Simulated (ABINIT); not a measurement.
**Te2Mo (P6_3/mmc): G0W0 on several meshes in ABINIT**

Wanted: mesh dependence and cost of G0W0 for Te2Mo (P6_3/mmc).

Calculated with ABINIT 10.8.3; PBE and many-body steps on it, plane waves.

This is a report of a sequence of runs, with most program output left out.

## Step 1: Starting point

The structure is hexagonal, space group P6_3/mmc (No. 194). Conventional cell: a = 3.518 Å, b = 3.518 Å, c = 13.974 Å, α = 90.00°, β = 90.00°, γ = 120.00°. Te has 3 Mo at 2.72 Å nearest. Mo has 6 Te at 2.72 Å nearest. Farther neighbours and most contacts between anions are not listed.

Coordinates:

```cif
data_structure
_symmetry_space_group_name_H-M 'P6_3/mmc'
_symmetry_Int_Tables_number 194
_cell_length_a 3.5182
_cell_length_b 3.5182
_cell_length_c 13.9736
_cell_angle_alpha 90.000
_cell_angle_beta 90.000
_cell_angle_gamma 120.000
_cell_volume 149.79
loop_
_atom_site_label
_atom_site_type_symbol
_atom_site_symmetry_multiplicity
_atom_site_Wyckoff_symbol
_atom_site_fract_x
_atom_site_fract_y
_atom_site_fract_z
_atom_site_occupancy
Te1 Te 4 f 0.33333 0.66667 0.62100 1
Mo1 Mo 2 c 0.33333 0.66667 0.25000 1
```

The cell and positions come from the Crystallography Open Database and are kept as given unless a step says otherwise. Spin-orbit coupling is left out unless a step names it.

## Step 2: Empty states on the mesh, 3×3×1 mesh, 559 bands

This step: ABINIT 10.8.3; DFT, PBE, plane waves, norm-conserving pseudopotentials.

The sums over transitions need many empty states on a uniform mesh; this step solves for them.

run.abi

```
acell 3*1.0 Angstrom
rprim 
  3.518200000003 -0.000000000001 0.000000000000
  -1.759100000001 3.046850575598 0.000000000000
  0.000000000000 0.000000000000 13.973600000000
ntypat 2
znucl 52 42
natom 6
typat 1 1 1 1 2 2
xred 
  0.333333333333 0.666666666667 0.621000000000
  0.666666666667 0.333333333333 0.121000000000
  0.333333333333 0.666666666667 0.879000000000
  0.666666666667 0.333333333333 0.379000000000
  0.333333333333 0.666666666667 0.250000000000
  0.666666666667 0.333333333333 0.750000000000
pp_dirpath "pseudos"
pseudos "Te.upf, Mo.upf"
ecut 39
ngkpt 3 3 1
nshiftk 1
shiftk 0 0 0
kptopt 1
chksymbreak 0
iscf -2
irdden 1
istwfk *1
nband 559
nbdbuf 50
tolwfr 1e-09
nstep 60
prtvol 0
indata_prefix "in"
outdata_prefix "out"
tmpdata_prefix "tmp"
```

Command:

```
OMP_NUM_THREADS=2 mpirun -n 3 abinit run.abi > log
```

The job ended after 7 min (3 MPI ranks of Intel Xeon 6975P-C (Granite Rapids), shared host; peak memory 0.71 GiB; 33 min of CPU time).

This step gave:

- gap: 0.9742 eV
- k of the valence top: 0, 0, 0
- k of the conduction bottom: 0.3333, 0.3333, 0
- least direct gap: 1.039 eV
- k points computed: 3
- lowest point of the top converged band, above the valence top: 104.6866 eV

On this mesh the gap is 0.974 eV.

The density comes from a self-consistent run that is not shown.

## Step 3: Screening, 3×3×1 mesh, 150 bands, screening to 50.9 eV

The RPA dielectric matrix is built and inverted for each q.

This step: RPA screening on PBE, plane waves, norm-conserving pseudopotentials.

run.abi: that of step 2 with these lines changed.

```diff
@@ -24,10 +24,11 @@
 chksymbreak 0
-iscf -2
-irdden 1
 istwfk *1
-nband 559
-nbdbuf 50
-tolwfr 1e-09
-nstep 60
-prtvol 0
+occopt 1
+irdwfk 1
+optdriver 3
+nband 150
+ecuteps 1.87
+inclvkb 2
+awtr 1
+symchi 1
 indata_prefix "in"
```

Command:

```
OMP_NUM_THREADS=1 mpirun -n 8 abinit run.abi > log
```

Wall time 45 s (8 MPI ranks); peak memory 3.2 GiB; 5.9 min of CPU time.

This step gave:

- ε∞ with local fields, on this mesh, along the program's q direction: 21.19
- the same without local fields: 23.07
- plasma frequency: 33.79 eV
- plane waves in the screening matrix: 113

Local fields lower ε∞ by 8 %. On a Γ-centred mesh this coarse the value itself is usually too large, while a short band sum pulls it down.

## Step 4: 3×3×1

The self-energy is evaluated for the states that the input lists, and the levels follow from it, in one-shot runs by the linearised quasiparticle equation.

This step: G0W0 on PBE, plane waves, norm-conserving pseudopotentials.

run.abi: that of step 3 with these lines changed.

```diff
@@ -27,8 +27,17 @@
 irdwfk 1
-optdriver 3
+optdriver 4
 nband 150
+gwcalctyp 0
+ecutsigx 39
+symsigma 1
+nkptgw 2
+kptgw 
+  0.0000000000 0.0000000000 0.0000000000
+  0.3333333333 0.3333333333 0.0000000000
+bdgw 
+  61 64
+  61 64
 ecuteps 1.87
-inclvkb 2
-awtr 1
-symchi 1
+irdscr 1
+ppmodel 1
 indata_prefix "in"
```

The job ended after 5.4 s (8 MPI ranks; peak memory 0.41 GiB).

Numbers from this step:

| Item | Value |
| --- | --- |
| G0W0 gap on the points computed | 1.376 eV |
| starting gap on the mesh | 0.9742 eV |
| k of the valence top | 0, 0, 0 |
| k of the conduction bottom | 0.3333, 0.3333, 0 |
| Z at the valence top | 0.786 |
| Z at the conduction bottom | 0.778 |
| least direct G0W0 gap on the computed points | 1.459 eV |

The gap on the mesh goes from 0.97 eV to 1.38 eV, a correction of +0.40 eV.

## Step 5: Empty states on the mesh, 6×6×1 mesh, 164 bands

This step: DFT, PBE, plane waves, norm-conserving pseudopotentials.

run.abi: that of step 4 with these lines changed.

```diff
@@ -19,3 +19,3 @@
 ecut 39
-ngkpt 3 3 1
+ngkpt 6 6 1
 nshiftk 1
@@ -24,20 +24,10 @@
 chksymbreak 0
+iscf -2
+irdden 1
 istwfk *1
-occopt 1
-irdwfk 1
-optdriver 4
-nband 150
-gwcalctyp 0
-ecutsigx 39
-symsigma 1
-nkptgw 2
-kptgw 
-  0.0000000000 0.0000000000 0.0000000000
-  0.3333333333 0.3333333333 0.0000000000
-bdgw 
-  61 64
-  61 64
-ecuteps 1.87
-irdscr 1
-ppmodel 1
+nband 164
+nbdbuf 14
+tolwfr 1e-09
+nstep 60
+prtvol 0
 indata_prefix "in"
```

Command:

```
OMP_NUM_THREADS=1 mpirun -n 7 abinit run.abi > log
```

The job ended after 1.7 min (7 MPI ranks; peak memory 1 GiB).

This step gave:

| Property | Result |
| --- | --- |
| gap | 0.8286 eV |
| k of the valence top | 0, 0, 0 |
| k of the conduction bottom | 0.1667, 0.1667, 0 |
| least direct gap | 1.039 eV |
| k points computed | 7 |
| lowest point of the top converged band, above the valence top | 30.77 eV |

On this mesh the gap is 0.829 eV.

## Step 6: Screening, 6×6×1 mesh, 150 bands, screening to 50.9 eV

This step: RPA screening on PBE, plane waves, norm-conserving pseudopotentials.

run.abi: that of step 5 with these lines changed.

```diff
@@ -24,10 +24,11 @@
 chksymbreak 0
-iscf -2
-irdden 1
 istwfk *1
-nband 164
-nbdbuf 14
-tolwfr 1e-09
-nstep 60
-prtvol 0
+occopt 1
+irdwfk 1
+optdriver 3
+nband 150
+ecuteps 1.87
+inclvkb 2
+awtr 1
+symchi 1
 indata_prefix "in"
```

Command:

```
OMP_NUM_THREADS=1 mpirun -n 8 abinit run.abi > log
```

Wall time 2.3 min (8 MPI ranks); peak memory 5 GiB; 19 min of CPU time.

This step gave:

- ε∞ with local fields, on this mesh, along the program's q direction: 20.03
- the same without local fields: 21.41
- plasma frequency: 33.79 eV
- plane waves in the screening matrix: 113

## Step 7: 6×6×1

This step: G0W0 on PBE, plane waves, norm-conserving pseudopotentials.

run.abi: that of step 6 with these lines changed.

```diff
@@ -27,8 +27,21 @@
 irdwfk 1
-optdriver 3
+optdriver 4
 nband 150
+gwcalctyp 0
+ecutsigx 39
+symsigma 1
+nkptgw 4
+kptgw 
+  0.0000000000 0.0000000000 0.0000000000
+  0.1666666667 0.1666666667 0.0000000000
+  0.3333333333 0.3333333333 0.0000000000
+  0.5000000000 0.0000000000 0.0000000000
+bdgw 
+  61 64
+  61 64
+  61 64
+  61 64
 ecuteps 1.87
-inclvkb 2
-awtr 1
-symchi 1
+irdscr 1
+ppmodel 1
 indata_prefix "in"
```

Elapsed: 12 s, on 8 MPI ranks; peak memory 3.2 GiB.

This step gave:

| Quantity | Value |
| --- | --- |
| G0W0 gap on the mesh | 0.891 eV |
| starting gap on the mesh | 0.8286 eV |
| k of the valence top | 0, 0, 0 |
| k of the conduction bottom | 0.1667, 0.1667, 0 |
| Z at the valence top | 0.789 |
| Z at the conduction bottom | 0.796 |
| least direct G0W0 gap on the computed points | 1.403 eV |

Against G0W0 in ABINIT (3×3×1 mesh, 150 bands, screening to 50.9 eV, Godby-Needs plasmon pole), the gap moves by −0.485 eV.

## Step 8: Empty states on the mesh, 6×6×2 mesh, 164 bands

This step: DFT, PBE, plane waves, norm-conserving pseudopotentials.

run.abi: that of step 7 with these lines changed.

```diff
@@ -19,3 +19,3 @@
 ecut 39
-ngkpt 6 6 1
+ngkpt 6 6 2
 nshiftk 1
@@ -24,24 +24,10 @@
 chksymbreak 0
+iscf -2
+irdden 1
 istwfk *1
-occopt 1
-irdwfk 1
-optdriver 4
-nband 150
-gwcalctyp 0
-ecutsigx 39
-symsigma 1
-nkptgw 4
-kptgw 
-  0.0000000000 0.0000000000 0.0000000000
-  0.1666666667 0.1666666667 0.0000000000
-  0.3333333333 0.3333333333 0.0000000000
-  0.5000000000 0.0000000000 0.0000000000
-bdgw 
-  61 64
-  61 64
-  61 64
-  61 64
-ecuteps 1.87
-irdscr 1
-ppmodel 1
+nband 164
+nbdbuf 14
+tolwfr 1e-09
+nstep 60
+prtvol 0
 indata_prefix "in"
```

Wall time 3.3 min (8 MPI ranks); peak memory 1.3 GiB; 26 min of CPU time.

Numbers from this step:

| Quantity | Value |
| --- | --- |
| gap | 0.8286 eV |
| k of the valence top | 0, 0, 0 |
| k of the conduction bottom | 0.1667, 0.1667, 0 |
| least direct gap | 1.039 eV |
| k points computed | 14 |
| lowest point of the top converged band, above the valence top | 30.51 eV |

On this mesh the gap is 0.829 eV.

## Step 9: Screening, 6×6×2 mesh, 150 bands, screening to 50.9 eV

This step: RPA screening on PBE, plane waves, norm-conserving pseudopotentials.

run.abi: that of step 8 with these lines changed.

```diff
@@ -24,10 +24,11 @@
 chksymbreak 0
-iscf -2
-irdden 1
 istwfk *1
-nband 164
-nbdbuf 14
-tolwfr 1e-09
-nstep 60
-prtvol 0
+occopt 1
+irdwfk 1
+optdriver 3
+nband 150
+ecuteps 1.87
+inclvkb 2
+awtr 1
+symchi 1
 indata_prefix "in"
```

Elapsed: 6 min, on 8 MPI ranks; peak memory 8 GiB; 48 min of CPU time.

Numbers from this step:

```
ε∞ with local fields, on this mesh, along the program's q direction : 19.72
the same without local fields                                       : 21.04
plasma frequency                                                    : 33.79 eV
plane waves in the screening matrix                                 : 113
```

## Step 10: 6×6×2

This step: G0W0 on PBE, plane waves, norm-conserving pseudopotentials.

run.abi: that of step 9 with these lines changed.

```diff
@@ -27,8 +27,25 @@
 irdwfk 1
-optdriver 3
+optdriver 4
 nband 150
+gwcalctyp 0
+ecutsigx 39
+symsigma 1
+nkptgw 6
+kptgw 
+  0.0000000000 0.0000000000 0.0000000000
+  0.1666666667 0.1666666667 0.0000000000
+  0.3333333333 0.3333333333 0.0000000000
+  0.5000000000 0.0000000000 0.0000000000
+  0.0000000000 0.0000000000 0.5000000000
+  0.5000000000 0.0000000000 0.5000000000
+bdgw 
+  61 64
+  61 64
+  61 64
+  61 64
+  61 66
+  61 64
 ecuteps 1.87
-inclvkb 2
-awtr 1
-symchi 1
+irdscr 1
+ppmodel 1
 indata_prefix "in"
```

Elapsed: 27 s, on 8 MPI ranks; peak memory 5.3 GiB; 3.6 min of CPU time.

This step gave:

```
G0W0 gap on the mesh                         : 0.9030 eV
starting gap on the mesh                     : 0.8286 eV
k of the valence top                         : 0, 0, 0
k of the conduction bottom                   : 0.1667, 0.1667, 0
least direct G0W0 gap on the computed points : 1.418 eV
```

Against G0W0 in ABINIT (3×3×1 mesh, 150 bands, screening to 50.9 eV, Godby-Needs plasmon pole), the gap moves by −0.473 eV.

## Step 11: The runs together

Times are wall times on 8 MPI ranks of Intel Xeon 6975P-C (Granite Rapids), shared host, good to a factor of about two. A run's time includes the screening step that it read.

```csv
run,mesh,bands,screening cutoff (eV),DFT gap (eV),gap on the mesh (eV),direct (eV),ε∞ used,time
3×3×1,3×3×1,150,50.9,0.974,1.376,1.459,21.19,50 s
6×6×1,6×6×1,150,50.9,0.829,0.891,1.403,20.03,2.5 min
6×6×2,6×6×2,150,50.9,0.829,0.903,1.418,19.72,6.4 min
```

## Step 12: Outcome

* 3×3×1: 1.376 eV
* 6×6×1: 0.891 eV
* 6×6×2: 0.903 eV
* known limits: not at the basis limit; no spin-orbit coupling; coarse k mesh

What this shows: 6×6×1: −0.485 eV against 3×3×1, −0.146 eV of it in the start. 6×6×2: −0.473 eV against 3×3×1, −0.146 eV of it in the start. Bands and cutoff are finite, so the gap is not at the basis limit. The miss can reach some tenths of an eV and take either sign; the mesh is an error of its own. A denser mesh or path gives a starting gap of 0.79 eV: the GW mesh misses a band edge, so its gaps are not the fundamental one. The 3×3×1 mesh is coarse for this cell, which bears on the long-range parts of exchange and screening. The many-body steps are scalar-relativistic: spin-orbit coupling is not in them.

[Paths, hosts, dates, memory and timing lines, banners, echoed tables and standing remarks are left out of the program output.]

[Logs are printed without paths, hosts, clocks, repeated set-up lines and the standing remarks that a program may print on its own settings, such as how far it seeks lower states.]

[Runs of the session that timed out or met a known fault of the program may be left out.]

[Hosts, paths, dates, database ids (printed as entryN), source tags and the programs' standing remarks are cut or masked in the printed files.]

[G0W0 gaps are taken among the corrected bands and points alone; a level outside them can change the order at an edge.]

[Where the unnamed code stands beside ABINIT at settings called matched, ABINIT's density can come from a denser mesh and the files from another edition; pairs whose starting gaps differed by over 0.03 eV were left out, so agreement reads better than it is.]
